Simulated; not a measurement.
# H_i (6-fold void) (+1) in a 72-atom cell of Rb2SiF6 (Fm-3m), part 2 of 2

How does the lattice of Rb2SiF6 (Fm-3m) respond to H_i (6-fold void) at charge +1, and which states lie at the filling edge? The model is a cell of 72 host atoms with 1 H put in.

Plane-wave PAW DFT, PBEsol; relaxation and single points of a defect supercell at fixed charge in a uniform background.

So far: Starting point; Relaxing the atoms, PBEsol.

**2. Relaxing the atoms, PBEsol (continued)**

Level of this step: plane-wave PAW DFT, PBEsol; relaxation of all atoms of a defect supercell at fixed charge in a uniform background.

Step by step:

```tsv
step	energy less that of the first step (eV)	largest force component (eV/Å)
1	0.0000	2.7126
2	-1.0229	2.1107
3	-1.8203	0.9544
4	-2.2444	1.6913
5	-2.8880	2.8645
6	-4.0282	4.0829
7	-4.9175	5.2260
8	-5.4887	2.3079
9	-5.7329	1.2042
10	-5.8939	0.5208
11	-5.9626	0.5436
12	-5.9983	0.2773
13	-6.0142	0.2598
14	-6.0223	0.0857
15	-6.0259	0.0904
16	-6.0273	0.0643
17	-6.0278	0.0124
18	-6.0278	0.0126
```

The atoms that moved most (Å, from the sites as typed, ahead of the random displacement, the mean shift of all atoms taken out):

```tsv
atom	dx	dy	dz	length
H73	0.000	-0.973	-1.122	1.485
F7	0.000	0.814	-0.431	0.921
F32	0.000	0.453	-0.203	0.496
Rb37	0.302	-0.035	-0.064	0.310
Rb2	-0.301	-0.035	-0.062	0.310
F5	0.000	-0.046	0.280	0.284
F40	0.001	-0.051	0.260	0.265
F34	0.000	-0.086	0.224	0.241
```

The largest force component ends at 0.0126 eV/Å, within the tolerance of 0.02 eV/Å. The energy fell by 6.03 eV, counted from the randomly displaced start.

Neighbours of H73 at the end:

```tsv
atom	distance (Å)
F7	0.994
F5	1.438
Rb2	2.870
Rb37	2.870
F40	2.932
F8	2.977
F9	2.978
Si12	3.028
```

Among the bonds that opened: F7–Si21 1.71 to 2.61 Å.

Among the atoms that came to bonding distance: F7–H73 0.99 Å (from 2.50).

**3. Single point on the relaxed structure**

This run also reports how far each state near the gap is spread.

qp1.point/input.yaml

```yaml
crystal:
  checkpoint: "../qp1.relax_smeared.run"
  host: checkpoint
total_charge: 1
basis:
  ecutwfc: 420
  xc_grid: 2
hamiltonian:
  xc: pbesol
kpoints:
  mp_grid: { grid: [1, 1, 1] }
scf:
  occupations: { method: fermi_dirac, width: 0.01 }
  max_iter: 80
output:
  forces: true
  eigenvalues: true
  charged_corrections:
    epsilon: 1.95
    static_epsilon: 5.53
    defect_position: [0.25, 0.25, 0.25]
  eigenstates: { localisation: true }
  populations: true
  band_densities: [{ bands: [v1, v1] }, { bands: [c1, c1] }]
  write_density: true
  write_potential: true
  volumetric_format: npy
checkpoint:
  read: "../qp1.relax_smeared.run"
  write: "../qp1.point.run"
  compress: false
  write_wavefunctions: false
  write_every: 100000
```

Launch:

```
$ dft run input.yaml --threads 4 --pin off --max-ram 6594MiB --backend cpu --events-out ev --progress --plain --runs-dir out
```

Numbers of over 12 decimals in the logs are rounded to 6 here.

The log of the run:

```text
[...]
crystal.checkpoint: the structure is that of <dir>, a `relax` run, at its step 18: its result, under pbesol at a charge of 1 e; 73 atoms read, 0 with a starting moment; crystal.structure_sha256 for this input is
[...]
Crystal: 73 atoms, lattice volume = 1191.930 Å³
Basis set: ecut = 420 eV, 23289 PW (Γ), exchange–correlation on 160×160×160 points (8 copies of the dense FFT grid, shifted against one another)
Bands: 329, of which v1, the nominal top of the filled ones, is band 256 counted from 1 (255 counted from 0)
Symmetry: 1 space group operations
[...]
k-points: 1
[...]
SCF iter   1: F=—  HF=-94980.112044 eV  |F-HF|=—  |Δ(HF+E_count)|=         —  Δρ=2.31e-6  dr2=4.30e-8  ethr=2.66e-11  ⟨swp⟩=4.0  Hψ=800  notcnv=0
[...]
SCF iter   2: F=-94980.112044 eV  HF=-94980.112044 eV  |F-HF|=3.62e-9  |Δ(HF+E_count)|=   2.94e-9  Δρ=6.14e-7  dr2=6.98e-9  ethr=8.41e-12  ⟨swp⟩=8.0  Hψ=1996  notcnv=0
SCF 1 converged in 2 iterations: F = -94980.112044 eV  dr2 = 6.98e-9
[...]
SCF converged after 2 iterations
Free energy (F): -94980.112044 eV
[...]
Internal energy: -94980.112044 eV  (E = F + TS)
E sigma→0 (E₀):  -94980.112044 eV
Fermi energy:    4.357489 eV
[...]
--- Forces (eV/Å), atoms counted from 1 ---
  atom   1  Rb     0.00046565     0.00051492     0.00019024
  atom   2  Rb    -0.00119019    -0.00024816    -0.00166536
  [... 1 atom left out ...]
  atom   4  F      0.00033769    -0.00078278     0.00002452
  atom   5  F     -0.00019352    -0.00035814     0.00247506
  atom   6  F      0.00005858    -0.00070523    -0.00134454
  atom   7  F     -0.00051209     0.00574895    -0.00158525
  atom   8  F     -0.00224593    -0.00088217     0.00016990
  atom   9  F      0.00193127    -0.00161725    -0.00032683
  atom  10  Rb    -0.00192310     0.00059442    -0.00021272
  atom  11  Rb     0.00012953     0.00043271    -0.00134584
  [... 7 atoms left out ...]
  atom  19  Rb     0.00004275    -0.00020372    -0.00045878
  [... 53 atoms left out ...]
  atom  73  H      0.00045449    -0.00651791    -0.00360740
  max |Σ_I F_I| component: 3.52e-5 eV/Å
--- Charged-cell corrections in eV (Makov–Payne, q = +1.000 e, ε = 1.950 of the electrons, 5.530 with the ions) ---
[...]
E_corr1          = +1.005796  (monopole, q²α_M/2εL)
  F Makov-Payne    = n/a  (the rows are of the electrons' constant alone; dft place-levels tells what screens the charge)
[...]
--- Band table (eV) ---
[...]
--- Löwdin populations: 73 sites ---
  site symbol       q [e]
     0     Rb      8.1210
     1     Rb      8.1222
  [... 1 atom left out ...]
     3      F      7.5275
     4      F      7.4819
     5      F      7.5261
     6      F      7.4626
     7      F      7.5281
     8      F      7.5281
     9     Rb      8.1232
    10     Rb      8.1225
  [... 7 atoms left out ...]
    18     Rb      8.1225
  [... 53 atoms left out ...]
    72      H      0.5462
  spilling = 0.006094 (of n_electrons = 512.000000)
--- Band densities, each state counted as filled ---
  window                                       electrons  max residual (eV)  cut levels
  bands: [v1, v1]                               2.000000             1.4e-9           0
  bands: [c1, c1]                               2.000000             3.8e-5           0
```

The job ended after 6.9 s (4 threads of Arm Neoverse V2, shared host; peak memory 1.4 GiB).

From eigenstates.tsv, first k-point; energies on the run's zero. The participation number counts the atoms that a state is spread over, of 73; bands count from 0.

```tsv
spin	band	energy (eV)	occupation	participation	largest share on	share
both	250	0.826	2.00	19.3	F61	0.08
both	251	0.837	2.00	11.8	F27	0.16
both	252	0.853	2.00	15.2	F53	0.14
both	253	0.861	2.00	12.1	F18	0.14
both	254	0.874	2.00	11.9	F18	0.13
both	255	0.876	2.00	8.4	F43	0.14
both	256	7.831	0.00	44.3	Si21	0.07
both	257	9.076	0.00	12.8	Si21	0.23
both	258	9.788	0.00	24.3	F67	0.13
both	259	9.976	0.00	26.7	F34	0.08
both	260	10.031	0.00	26.8	F17	0.08
```

Under PBEsol at the zone centre alone, the highest filled state is spread over 8 of 73 atoms, and the lowest empty one, 6.95 eV above it, is spread over 44 of 73 atoms.

Löwdin populations of the atoms near the centre, and their excess over far atoms of the same element, which can also hold differences between inequivalent host sites (the log counts sites from 0):

```tsv
atom	distance from the centre (Å)	electrons	excess
H73	1.48	0.546	-
F7	1.74	7.463	-0.063
F5	2.22	7.482	-0.043
F6	2.49	7.526	0.001
F4	2.51	7.528	0.002
F9	2.58	7.528	0.003
F8	2.58	7.528	0.003
Rb19	3.63	8.123	0.005
```

Smooth density of the highest filled band in the ac plane at fractional y = 0.250, through the centre, with atoms of H within 0.45 Å of it.

Ten steps, logarithmic in the rise over the least value, from '0' (-0.31 × 1e-3 Å⁻³) to '9' (1.42 × 1e-3 Å⁻³), each cell a mean:
```
6666666666666666666666666666666666
6666666666667666666675666666666666
6666666666666756666647666666666666
6666666666666666666666666666666666
6666666666666666666666666666666666
6666666666666666666666666666666666
6666666666666666666666666666666666
6666666666666666666666666666666666
6666666666666666666666666666666666
6666666666666766666657666666666666
6666666666666566666666666666666666
6666666666666666666666666666666666
6666666666666666666666666666666666
6666666666677076776645666666666666
6666666666789777888685666666666666
6666666666689977799866666666666666
6666666666678887678876666666666666
6666666666666666666666666666666666
6666666666666777766777766666666666
6666666666666789976799876666666666
6666666666665768997769986666666666
6666666666665386887777876666666666
6666666666666656677675676666666666
6666666666666666666666666666666666
```
Columns run along a (11.9 Å), rows up along c (11.9 Å). Atoms in or near the plane, at fractional coordinates: H at (0.13, 0.26).

Smooth density of the lowest empty band in the ac plane at fractional y = 0.250, through the centre, with atoms of H within 0.45 Å of it.

Ten steps, logarithmic in the rise over the least value, from '0' (0.02 × 1e-2 Å⁻³) to '9' (2.56 × 1e-2 Å⁻³), each cell a mean:
```
5555445555442223343333333443321234
4555555555442101334433333444321013
3455555555443211233443333444432112
3444555555444322333444444444443333
3444445544444433334444444444444443
4444444444444444444444444444444444
4444444444444433333344444444444444
3333334444443333333333444444444333
2222333333333333332223344444444333
2211123333333333332112334444444433
3321123333333333332111234444433444
4433223333322233333322233444333344
4444333333322122333333333444332334
4444444443332111233333334444332334
4555555444332211123333344444333344
5566665544433222223333344444444445
5678876654443333333333344444444455
5668997665444333333333344444444555
5554676665544433333333334444555555
5554003555544433333333334444555555
5555433455544443322222333444455555
5555555555544443322112233444445555
5444555555544444332211233344444555
5544445555443333433322233443333445
```
Columns run along a (11.9 Å), rows up along c (11.9 Å). Atoms in or near the plane, at fractional coordinates: H at (0.13, 0.26).

Valence density in the ac plane at fractional y = 0.250, through the centre, with atoms of H within 0.45 Å of it. It is the smooth field of the valence electrons, not physical close to the nuclei.

Ten steps, logarithmic in the rise over the least value, from '0' (0.0 e/Å³) to '9' (1.2 e/Å³), each cell a mean:
```
1123333211235554321223322113455542
2111222211235676532112222112456654
3211111111124566643211111112346665
3321000000122345543221000011234554
2221100000011222332211000000122233
1111100000001111111111000000011111
1221110000000111111111100000001111
3333221000000122233332210000001122
4555432111111122345543221111111123
4566543211121112345665421112222112
2456653211223221134565432112333211
1234543211234332112445432112344321
1112332211235554211223322112344432
2211222111235665432112221112344443
3332111111234555543211111112334443
3444311001123344433221000012333333
2456642100012222222221000001223322
2468985210001111111111000000012221
1357998521000111111111100000001111
2235898641000122333332211000001222
3333566542110122345544321100001122
3344333332111112345655322111111112
2344432111222211124555432112222111
1234443111234432112344432112343321
```
Columns run along a (11.9 Å), rows up along c (11.9 Å). Atoms in or near the plane, at fractional coordinates: H at (0.13, 0.26).

From the caveats of place-levels on the PBEsol run of this state at the zone centre alone, each cut to its opening words:

- charge +1: how wide its charge is, is not read beside other atoms or cores, and a band state would take no correction
- charge +1: its only k-point is the zone centre, where a defect's energies can be off by tenths of an eV or more
- charge +1: its alignment with the host at atomic sites is doubtful: the cell is too small to show whether the defect's potential has decayed: take a larger one
- charge +1: the far atoms show a dipole or second moment of the defect's charge, for which the correction takes or leaves out 0.247 eV: further moments aren't read, and [...]

**4. Outcome**

```json
{"charge": "+1", "total moment": "none, the run has no spin polarisation", "energy gained in the first finished relaxation of this state as set up": "6.03 eV, from the start as set up", "largest displacement from the places given at the start": "1.49 Å", "neighbours of H73": "F 0.99, F 1.44, Rb 2.87, Rb 2.87, F 2.93, F 2.98, F 2.98, Si 3.03 Å", "correction by place-levels, image charge and alignment (PBEsol)": "0.30 eV", "highest filled state at the first k-point": "spread over 8 of 73 atoms", "lowest empty state at the first k-point": "6.95 eV above it, spread over 44 of 73 atoms"}
```

At charge +1 the cell relaxes by 6.03 eV from its start (a figure that depends in part on that start) in its first finished relaxation; after the last one (PBEsol) atoms stand up to 1.49 Å from the places given at the start; at the first k-point the highest filled state is spread over 8 of 73 atoms and the lowest empty one lies 6.95 eV above it. place-levels (PBEsol) holds charge +1 at 0 μB, and puts (+1/0) at 5.04 eV above the valence top, with a gap of 7.26 eV. The energy fell by 6.028 eV from the randomly displaced start; against the sites as typed, H73 ends farthest off, by 1.49 Å, once the mean shift is taken out. H73 ends 1.48 Å from where it was put, so the defect's name tells the start alone. Fixed occupations did not converge here, and a width of 0.01 eV did. Keep in mind: sampling at the zone centre alone can move energies of charged and open-shell states by tenths of an eV or more in cells of this size; PBEsol makes the gap too small and tends to spread out bound carriers.

[Logs are printed without paths, hosts, clocks, repeated set-up lines and the standing remarks that a program may print on its own settings, such as how far it seeks lower states.]

[Hosts, paths, dates, database ids (printed as entryN), source tags and the programs' standing remarks are cut or masked in the printed files.]

[A defect's name tells the site on which it was built; relaxed atoms can leave that site.]

[For some hosts the program warned that the k-mesh of the response run may be too coarse for force constants and the static dielectric constant; such warnings are not shown here.]
